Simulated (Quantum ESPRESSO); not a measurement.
# InP (F-43m): what a setting does to the phonons, part 7 of 8

Aim: how the phonons of InP (F-43m) move with one setting, and at what cost.

Quantum ESPRESSO 7.5; DFT LDA, scalar-relativistic, plane waves, PseudoDojo norm-conserving pseudopotentials.

So far. Step 19 (The series together: ecutwfc): The loosest runs are far off; in its optical modes the run next to the reference lies 0.00 cm⁻¹ from it. Step 33 (The series together: k divisions): The optical modes lie up to 9.0 cm⁻¹ from the reference run of the series, and 0.23 cm⁻¹ in the run next to it. These are the frequencies of ph.x before the sum rule. The relaxed cell has a = 5.823 Å (conventional setting).

The database entry behind the starting cell differs from later determinations by our own check (0.1 to 0.3 % short, probably kX units), so it need not match the best structure at ambient conditions.

## 53. Zone-centre response, conv_thr 1e-12 Ry

It starts from a fresh copy of the ground state of step 52.

File ph.in:

```
phonons
 &inputph
    prefix='x',
    outdir='./tmp',
    fildyn='s.dyn',
    tr2_ph=1.0d-18,
    epsil=.true.,
 /
0.000000000000 0.000000000000 0.000000000000
```

On the command line:

```
$ OMP_NUM_THREADS=1 mpirun -n 4 ph.x -nk 4 -in ph.in > ph.out
```

Output:

```text
[banners, grids, parts of the stress and lines that vanish by symmetry left out]
[banner, memory and clock lines left out]
Program PHONON v.7.5

[...]
Exchange-correlation= PW
                           (   1   4   0   0   0   0   0)
[...]
kinetic-energy cut-off    =      70.0000  Ry
     charge density cut-off    =     280.0000  Ry
     convergence threshold     =      1.0E-18
[...]
Exchange-correlation= PW
                           (   1   4   0   0   0   0   0)
[...]
q = (   0.0000000   0.0000000   0.0000000 )
     25 Sym.Ops. (with q -> -q+G )
     G cutoff =  429.3527  (  26301 G-vectors)     FFT grid: ( 45, 45, 45)
     number of k points=    72
[...]
Mode symmetry, T_d (-43m)  point group:
[...]
Dielectric constant
[...]
iter #   3   av.it.:  15.8
      thresh= 1.342E-05 alpha_mix =  0.700 |ddv_scf|^2 =  2.637E-10
```

Elapsed: 1.9 min, on 4 MPI ranks of Intel Xeon Platinum 8259CL at 2.50GHz (Skylake/Cascade Lake), shared host.

The run was cut off at its time limit.

## 54. Linear response at Γ, tr2_ph 1e-08

tr2_ph bounds the squared change of the induced potential; errors in the frequencies go with its root.

It starts from a fresh copy of the ground state of step 52.

ph.in: that of step 53 with these lines changed.

```diff
@@ -5,3 +5,3 @@
     fildyn='s.dyn',
-    tr2_ph=1.0d-18,
+    tr2_ph=1.0d-08,
     epsil=.true.,
```

Output:

```text
[banners, grids, parts of the stress and lines that vanish by symmetry left out]
[banner, memory and clock lines left out]
Program PHONON v.7.5

     ./tmp/x.save/

     IMPORTANT: XC functional enforced from input :
     Exchange-correlation= PW
                           (   1   4   0   0   0   0   0)
     Any further DFT definition will be discarded
     Please, verify this is what you really want

     G-vector sticks info

     Reading collected, re-writing distributed wavefunctions in ./tmp/

     Number and degeneracy of irreps per q-point
       N         xq(1)         xq(2)         xq(3)   N irreps
       1   0.000000000   0.000000000   0.000000000       2
        3   3

     Calculation of q =    0.0000000   0.0000000   0.0000000

     phonons

     bravais-lattice index     =            0
     lattice parameter (alat)  =       7.7805  a.u.
     unit-cell volume          =     333.0496 (a.u.)^3
     number of atoms/cell      =            2
     number of atomic types    =            2
     kinetic-energy cut-off    =      70.0000  Ry
     charge density cut-off    =     280.0000  Ry
     convergence threshold     =      1.0E-08
     beta                      =       0.7000
     number of iterations used =            4
     Exchange-correlation= PW
                           (   1   4   0   0   0   0   0)

     celldm(1)=    7.78051  celldm(2)=    0.00000  celldm(3)=    0.00000
     celldm(4)=    0.00000  celldm(5)=    0.00000  celldm(6)=    0.00000

     crystal axes: (cart. coord. in units of alat)
               a(1) = ( -0.7071  0.0000  0.7071 )
               a(2) = (  0.0000  0.7071  0.7071 )
               a(3) = ( -0.7071  0.7071  0.0000 )

     reciprocal axes: (cart. coord. in units 2 pi/alat)
               b(1) = ( -0.7071 -0.7071  0.7071 )
               b(2) = (  0.7071  0.7071  0.7071 )
               b(3) = ( -0.7071  0.7071 -0.7071 )

     Atoms inside the unit cell:

     Cartesian axes

     site n.  atom      mass           positions (alat units)
        1  In    114.8180   tau(    1) = (    0.00000    0.00000    0.00000  )
        2  P      30.9738   tau(    2) = (   -0.35355    0.35355    0.35355  )

     Computing dynamical matrix for
                    q = (   0.0000000   0.0000000   0.0000000 )

     25 Sym.Ops. (with q -> -q+G )

     G cutoff =  429.3527  (  26301 G-vectors)     FFT grid: ( 45, 45, 45)
     number of k points=    72
                       cart. coord. in units 2pi/alat
        k(    1) = (   0.0000000   0.0000000   0.0000000), wk =   0.0011574
        k(    2) = (  -0.0589256   0.0589256  -0.0589256), wk =   0.0092593
        k(    3) = (  -0.1178511   0.1178511  -0.1178511), wk =   0.0092593
        [... further k-points left out ...]

     PseudoPot. # 1 for In read from file:
     ./pseudo/In.upf
     Pseudo is Norm-conserving + core correction, Zval = 13.0

     PseudoPot. # 2 for P  read from file:
     ./pseudo/P.upf
     Pseudo is Norm-conserving + core correction, Zval =  5.0

     Mode symmetry, T_d (-43m)  point group:

     Electric field:
     Dielectric constant
     Born effective charges as d Force / d E

     Atomic displacements:
     There are    2 irreducible representations

     Representation     1      3 modes -  To be done

     Representation     2      3 modes -  To be done

     Alpha used in Ewald sum =   2.8000

     Electric Fields Calculation
```

The job ended after 13 s (4 MPI ranks).

The run was cut off at its time limit.

## 55. Zone-centre response, tr2_ph 1e-10

It starts from a fresh copy of the ground state of step 52.

ph.in: that of step 54 with these lines changed.

```diff
@@ -5,3 +5,3 @@
     fildyn='s.dyn',
-    tr2_ph=1.0d-08,
+    tr2_ph=1.0d-10,
     epsil=.true.,
```

Output:

```text
[banners, grids, parts of the stress and lines that vanish by symmetry left out]
[banner, memory and clock lines left out]
Program PHONON v.7.5

     ./tmp/x.save/

     IMPORTANT: XC functional enforced from input :
     Exchange-correlation= PW
                           (   1   4   0   0   0   0   0)
     Any further DFT definition will be discarded
     Please, verify this is what you really want

     G-vector sticks info

     Reading collected, re-writing distributed wavefunctions in ./tmp/

     Number and degeneracy of irreps per q-point
       N         xq(1)         xq(2)         xq(3)   N irreps
       1   0.000000000   0.000000000   0.000000000       2
        3   3

     Calculation of q =    0.0000000   0.0000000   0.0000000

     phonons

     bravais-lattice index     =            0
     lattice parameter (alat)  =       7.7805  a.u.
     unit-cell volume          =     333.0496 (a.u.)^3
     number of atoms/cell      =            2
     number of atomic types    =            2
     kinetic-energy cut-off    =      70.0000  Ry
     charge density cut-off    =     280.0000  Ry
     convergence threshold     =      1.0E-10
     beta                      =       0.7000
     number of iterations used =            4
     Exchange-correlation= PW
                           (   1   4   0   0   0   0   0)

     celldm(1)=    7.78051  celldm(2)=    0.00000  celldm(3)=    0.00000
     celldm(4)=    0.00000  celldm(5)=    0.00000  celldm(6)=    0.00000

     crystal axes: (cart. coord. in units of alat)
               a(1) = ( -0.7071  0.0000  0.7071 )
               a(2) = (  0.0000  0.7071  0.7071 )
               a(3) = ( -0.7071  0.7071  0.0000 )

     reciprocal axes: (cart. coord. in units 2 pi/alat)
               b(1) = ( -0.7071 -0.7071  0.7071 )
               b(2) = (  0.7071  0.7071  0.7071 )
               b(3) = ( -0.7071  0.7071 -0.7071 )

     Atoms inside the unit cell:

     Cartesian axes

     site n.  atom      mass           positions (alat units)
        1  In    114.8180   tau(    1) = (    0.00000    0.00000    0.00000  )
        2  P      30.9738   tau(    2) = (   -0.35355    0.35355    0.35355  )

     Computing dynamical matrix for
                    q = (   0.0000000   0.0000000   0.0000000 )

     25 Sym.Ops. (with q -> -q+G )

     G cutoff =  429.3527  (  26301 G-vectors)     FFT grid: ( 45, 45, 45)
     number of k points=    72
                       cart. coord. in units 2pi/alat
        k(    1) = (   0.0000000   0.0000000   0.0000000), wk =   0.0011574
        k(    2) = (  -0.0589256   0.0589256  -0.0589256), wk =   0.0092593
        k(    3) = (  -0.1178511   0.1178511  -0.1178511), wk =   0.0092593
        [... further k-points left out ...]

     PseudoPot. # 1 for In read from file:
     ./pseudo/In.upf
     Pseudo is Norm-conserving + core correction, Zval = 13.0

     PseudoPot. # 2 for P  read from file:
     ./pseudo/P.upf
     Pseudo is Norm-conserving + core correction, Zval =  5.0

     Mode symmetry, T_d (-43m)  point group:

     Electric field:
     Dielectric constant
     Born effective charges as d Force / d E

     Atomic displacements:
     There are    2 irreducible representations

     Representation     1      3 modes -  To be done

     Representation     2      3 modes -  To be done

     Alpha used in Ewald sum =   2.8000

     Electric Fields Calculation
```

The job ended after 13 s (4 MPI ranks).

The run was cut off at its time limit.

## 56. Zone-centre response, tr2_ph 1e-12

It starts from a fresh copy of the ground state of step 52.

ph.in: that of step 55 with these lines changed.

```diff
@@ -5,3 +5,3 @@
     fildyn='s.dyn',
-    tr2_ph=1.0d-10,
+    tr2_ph=1.0d-12,
     epsil=.true.,
```

Output:

```text
[banners, grids, parts of the stress and lines that vanish by symmetry left out]
[banner, memory and clock lines left out]
Program PHONON v.7.5

     ./tmp/x.save/

     IMPORTANT: XC functional enforced from input :
     Exchange-correlation= PW
                           (   1   4   0   0   0   0   0)
     Any further DFT definition will be discarded
     Please, verify this is what you really want

     G-vector sticks info

     Reading collected, re-writing distributed wavefunctions in ./tmp/

     Number and degeneracy of irreps per q-point
       N         xq(1)         xq(2)         xq(3)   N irreps
       1   0.000000000   0.000000000   0.000000000       2
        3   3

     Calculation of q =    0.0000000   0.0000000   0.0000000

     phonons

     bravais-lattice index     =            0
     lattice parameter (alat)  =       7.7805  a.u.
     unit-cell volume          =     333.0496 (a.u.)^3
     number of atoms/cell      =            2
     number of atomic types    =            2
     kinetic-energy cut-off    =      70.0000  Ry
     charge density cut-off    =     280.0000  Ry
     convergence threshold     =      1.0E-12
     beta                      =       0.7000
     number of iterations used =            4
     Exchange-correlation= PW
                           (   1   4   0   0   0   0   0)

     celldm(1)=    7.78051  celldm(2)=    0.00000  celldm(3)=    0.00000
     celldm(4)=    0.00000  celldm(5)=    0.00000  celldm(6)=    0.00000

     crystal axes: (cart. coord. in units of alat)
               a(1) = ( -0.7071  0.0000  0.7071 )
               a(2) = (  0.0000  0.7071  0.7071 )
               a(3) = ( -0.7071  0.7071  0.0000 )

     reciprocal axes: (cart. coord. in units 2 pi/alat)
               b(1) = ( -0.7071 -0.7071  0.7071 )
               b(2) = (  0.7071  0.7071  0.7071 )
               b(3) = ( -0.7071  0.7071 -0.7071 )

     Atoms inside the unit cell:

     Cartesian axes

     site n.  atom      mass           positions (alat units)
        1  In    114.8180   tau(    1) = (    0.00000    0.00000    0.00000  )
        2  P      30.9738   tau(    2) = (   -0.35355    0.35355    0.35355  )

     Computing dynamical matrix for
                    q = (   0.0000000   0.0000000   0.0000000 )

     25 Sym.Ops. (with q -> -q+G )

     G cutoff =  429.3527  (  26301 G-vectors)     FFT grid: ( 45, 45, 45)
     number of k points=    72
                       cart. coord. in units 2pi/alat
        k(    1) = (   0.0000000   0.0000000   0.0000000), wk =   0.0011574
        k(    2) = (  -0.0589256   0.0589256  -0.0589256), wk =   0.0092593
        k(    3) = (  -0.1178511   0.1178511  -0.1178511), wk =   0.0092593
        [... further k-points left out ...]

     PseudoPot. # 1 for In read from file:
     ./pseudo/In.upf
     Pseudo is Norm-conserving + core correction, Zval = 13.0

     PseudoPot. # 2 for P  read from file:
     ./pseudo/P.upf
     Pseudo is Norm-conserving + core correction, Zval =  5.0

     Mode symmetry, T_d (-43m)  point group:

     Electric field:
     Dielectric constant
     Born effective charges as d Force / d E

     Atomic displacements:
     There are    2 irreducible representations

     Representation     1      3 modes -  To be done

     Representation     2      3 modes -  To be done

     Alpha used in Ewald sum =   2.8000

     Electric Fields Calculation
```

The job ended after 14 s (4 MPI ranks).

The run was cut off at its time limit.

## 57. Zone-centre response, tr2_ph 1e-14

It starts from a fresh copy of the ground state of step 52.

ph.in: that of step 56 with these lines changed.

```diff
@@ -5,3 +5,3 @@
     fildyn='s.dyn',
-    tr2_ph=1.0d-12,
+    tr2_ph=1.0d-14,
     epsil=.true.,
```

Output:

```text
[banners, grids, parts of the stress and lines that vanish by symmetry left out]
[banner, memory and clock lines left out]
Program PHONON v.7.5

     ./tmp/x.save/

     IMPORTANT: XC functional enforced from input :
     Exchange-correlation= PW
                           (   1   4   0   0   0   0   0)
     Any further DFT definition will be discarded
     Please, verify this is what you really want

     G-vector sticks info

     Reading collected, re-writing distributed wavefunctions in ./tmp/

     Number and degeneracy of irreps per q-point
       N         xq(1)         xq(2)         xq(3)   N irreps
       1   0.000000000   0.000000000   0.000000000       2
        3   3

     Calculation of q =    0.0000000   0.0000000   0.0000000

     phonons

     bravais-lattice index     =            0
     lattice parameter (alat)  =       7.7805  a.u.
     unit-cell volume          =     333.0496 (a.u.)^3
     number of atoms/cell      =            2
     number of atomic types    =            2
     kinetic-energy cut-off    =      70.0000  Ry
     charge density cut-off    =     280.0000  Ry
     convergence threshold     =      1.0E-14
     beta                      =       0.7000
     number of iterations used =            4
     Exchange-correlation= PW
                           (   1   4   0   0   0   0   0)

     celldm(1)=    7.78051  celldm(2)=    0.00000  celldm(3)=    0.00000
     celldm(4)=    0.00000  celldm(5)=    0.00000  celldm(6)=    0.00000

     crystal axes: (cart. coord. in units of alat)
               a(1) = ( -0.7071  0.0000  0.7071 )
               a(2) = (  0.0000  0.7071  0.7071 )
               a(3) = ( -0.7071  0.7071  0.0000 )

     reciprocal axes: (cart. coord. in units 2 pi/alat)
               b(1) = ( -0.7071 -0.7071  0.7071 )
               b(2) = (  0.7071  0.7071  0.7071 )
               b(3) = ( -0.7071  0.7071 -0.7071 )

     Atoms inside the unit cell:

     Cartesian axes

     site n.  atom      mass           positions (alat units)
        1  In    114.8180   tau(    1) = (    0.00000    0.00000    0.00000  )
        2  P      30.9738   tau(    2) = (   -0.35355    0.35355    0.35355  )

     Computing dynamical matrix for
                    q = (   0.0000000   0.0000000   0.0000000 )

     25 Sym.Ops. (with q -> -q+G )

     G cutoff =  429.3527  (  26301 G-vectors)     FFT grid: ( 45, 45, 45)
     number of k points=    72
                       cart. coord. in units 2pi/alat
        k(    1) = (   0.0000000   0.0000000   0.0000000), wk =   0.0011574
        k(    2) = (  -0.0589256   0.0589256  -0.0589256), wk =   0.0092593
        k(    3) = (  -0.1178511   0.1178511  -0.1178511), wk =   0.0092593
        [... further k-points left out ...]

     PseudoPot. # 1 for In read from file:
     ./pseudo/In.upf
     Pseudo is Norm-conserving + core correction, Zval = 13.0

     PseudoPot. # 2 for P  read from file:
     ./pseudo/P.upf
     Pseudo is Norm-conserving + core correction, Zval =  5.0

     Mode symmetry, T_d (-43m)  point group:

     Electric field:
     Dielectric constant
     Born effective charges as d Force / d E

     Atomic displacements:
     There are    2 irreducible representations

     Representation     1      3 modes -  To be done

     Representation     2      3 modes -  To be done

     Alpha used in Ewald sum =   2.8000

     Electric Fields Calculation
```

Elapsed: 15 s, on 4 MPI ranks.

The run was cut off at its time limit.

## 58. Linear response at Γ, tr2_ph 1e-16

It starts from a fresh copy of the ground state of step 52.

ph.in: that of step 57 with these lines changed.

```diff
@@ -5,3 +5,3 @@
     fildyn='s.dyn',
-    tr2_ph=1.0d-14,
+    tr2_ph=1.0d-16,
     epsil=.true.,
```

Output:

```text
[banners, grids, parts of the stress and lines that vanish by symmetry left out]
[banner, memory and clock lines left out]
Program PHONON v.7.5

     ./tmp/x.save/

     IMPORTANT: XC functional enforced from input :
     Exchange-correlation= PW
                           (   1   4   0   0   0   0   0)
     Any further DFT definition will be discarded
     Please, verify this is what you really want

     G-vector sticks info

     Reading collected, re-writing distributed wavefunctions in ./tmp/

     Number and degeneracy of irreps per q-point
       N         xq(1)         xq(2)         xq(3)   N irreps
       1   0.000000000   0.000000000   0.000000000       2
        3   3

     Calculation of q =    0.0000000   0.0000000   0.0000000

     phonons

     bravais-lattice index     =            0
     lattice parameter (alat)  =       7.7805  a.u.
     unit-cell volume          =     333.0496 (a.u.)^3
     number of atoms/cell      =            2
     number of atomic types    =            2
     kinetic-energy cut-off    =      70.0000  Ry
     charge density cut-off    =     280.0000  Ry
     convergence threshold     =      1.0E-16
     beta                      =       0.7000
     number of iterations used =            4
     Exchange-correlation= PW
                           (   1   4   0   0   0   0   0)

     celldm(1)=    7.78051  celldm(2)=    0.00000  celldm(3)=    0.00000
     celldm(4)=    0.00000  celldm(5)=    0.00000  celldm(6)=    0.00000

     crystal axes: (cart. coord. in units of alat)
               a(1) = ( -0.7071  0.0000  0.7071 )
               a(2) = (  0.0000  0.7071  0.7071 )
               a(3) = ( -0.7071  0.7071  0.0000 )

     reciprocal axes: (cart. coord. in units 2 pi/alat)
               b(1) = ( -0.7071 -0.7071  0.7071 )
               b(2) = (  0.7071  0.7071  0.7071 )
               b(3) = ( -0.7071  0.7071 -0.7071 )

     Atoms inside the unit cell:

     Cartesian axes

     site n.  atom      mass           positions (alat units)
        1  In    114.8180   tau(    1) = (    0.00000    0.00000    0.00000  )
        2  P      30.9738   tau(    2) = (   -0.35355    0.35355    0.35355  )

     Computing dynamical matrix for
                    q = (   0.0000000   0.0000000   0.0000000 )

     25 Sym.Ops. (with q -> -q+G )

     G cutoff =  429.3527  (  26301 G-vectors)     FFT grid: ( 45, 45, 45)
     number of k points=    72
                       cart. coord. in units 2pi/alat
        k(    1) = (   0.0000000   0.0000000   0.0000000), wk =   0.0011574
        k(    2) = (  -0.0589256   0.0589256  -0.0589256), wk =   0.0092593
        k(    3) = (  -0.1178511   0.1178511  -0.1178511), wk =   0.0092593
        [... further k-points left out ...]

     PseudoPot. # 1 for In read from file:
     ./pseudo/In.upf
     Pseudo is Norm-conserving + core correction, Zval = 13.0

     PseudoPot. # 2 for P  read from file:
     ./pseudo/P.upf
     Pseudo is Norm-conserving + core correction, Zval =  5.0

     Mode symmetry, T_d (-43m)  point group:

     Electric field:
     Dielectric constant
     Born effective charges as d Force / d E

     Atomic displacements:
     There are    2 irreducible representations

     Representation     1      3 modes -  To be done

     Representation     2      3 modes -  To be done

     Alpha used in Ewald sum =   2.8000

     Electric Fields Calculation
```

The job ended after 16 s (4 MPI ranks).

The run was cut off at its time limit.

(Part 7 of 8 ends here.)

[Host names and launcher messages were left out of these logs when they were recorded.]

[Logs are printed without paths, hosts, clocks, repeated set-up lines and the standing remarks that a program may print on its own settings, such as how far it seeks lower states.]

[Hosts, paths, dates, database ids (printed as entryN), source tags and the programs' standing remarks are cut or masked in the printed files.]
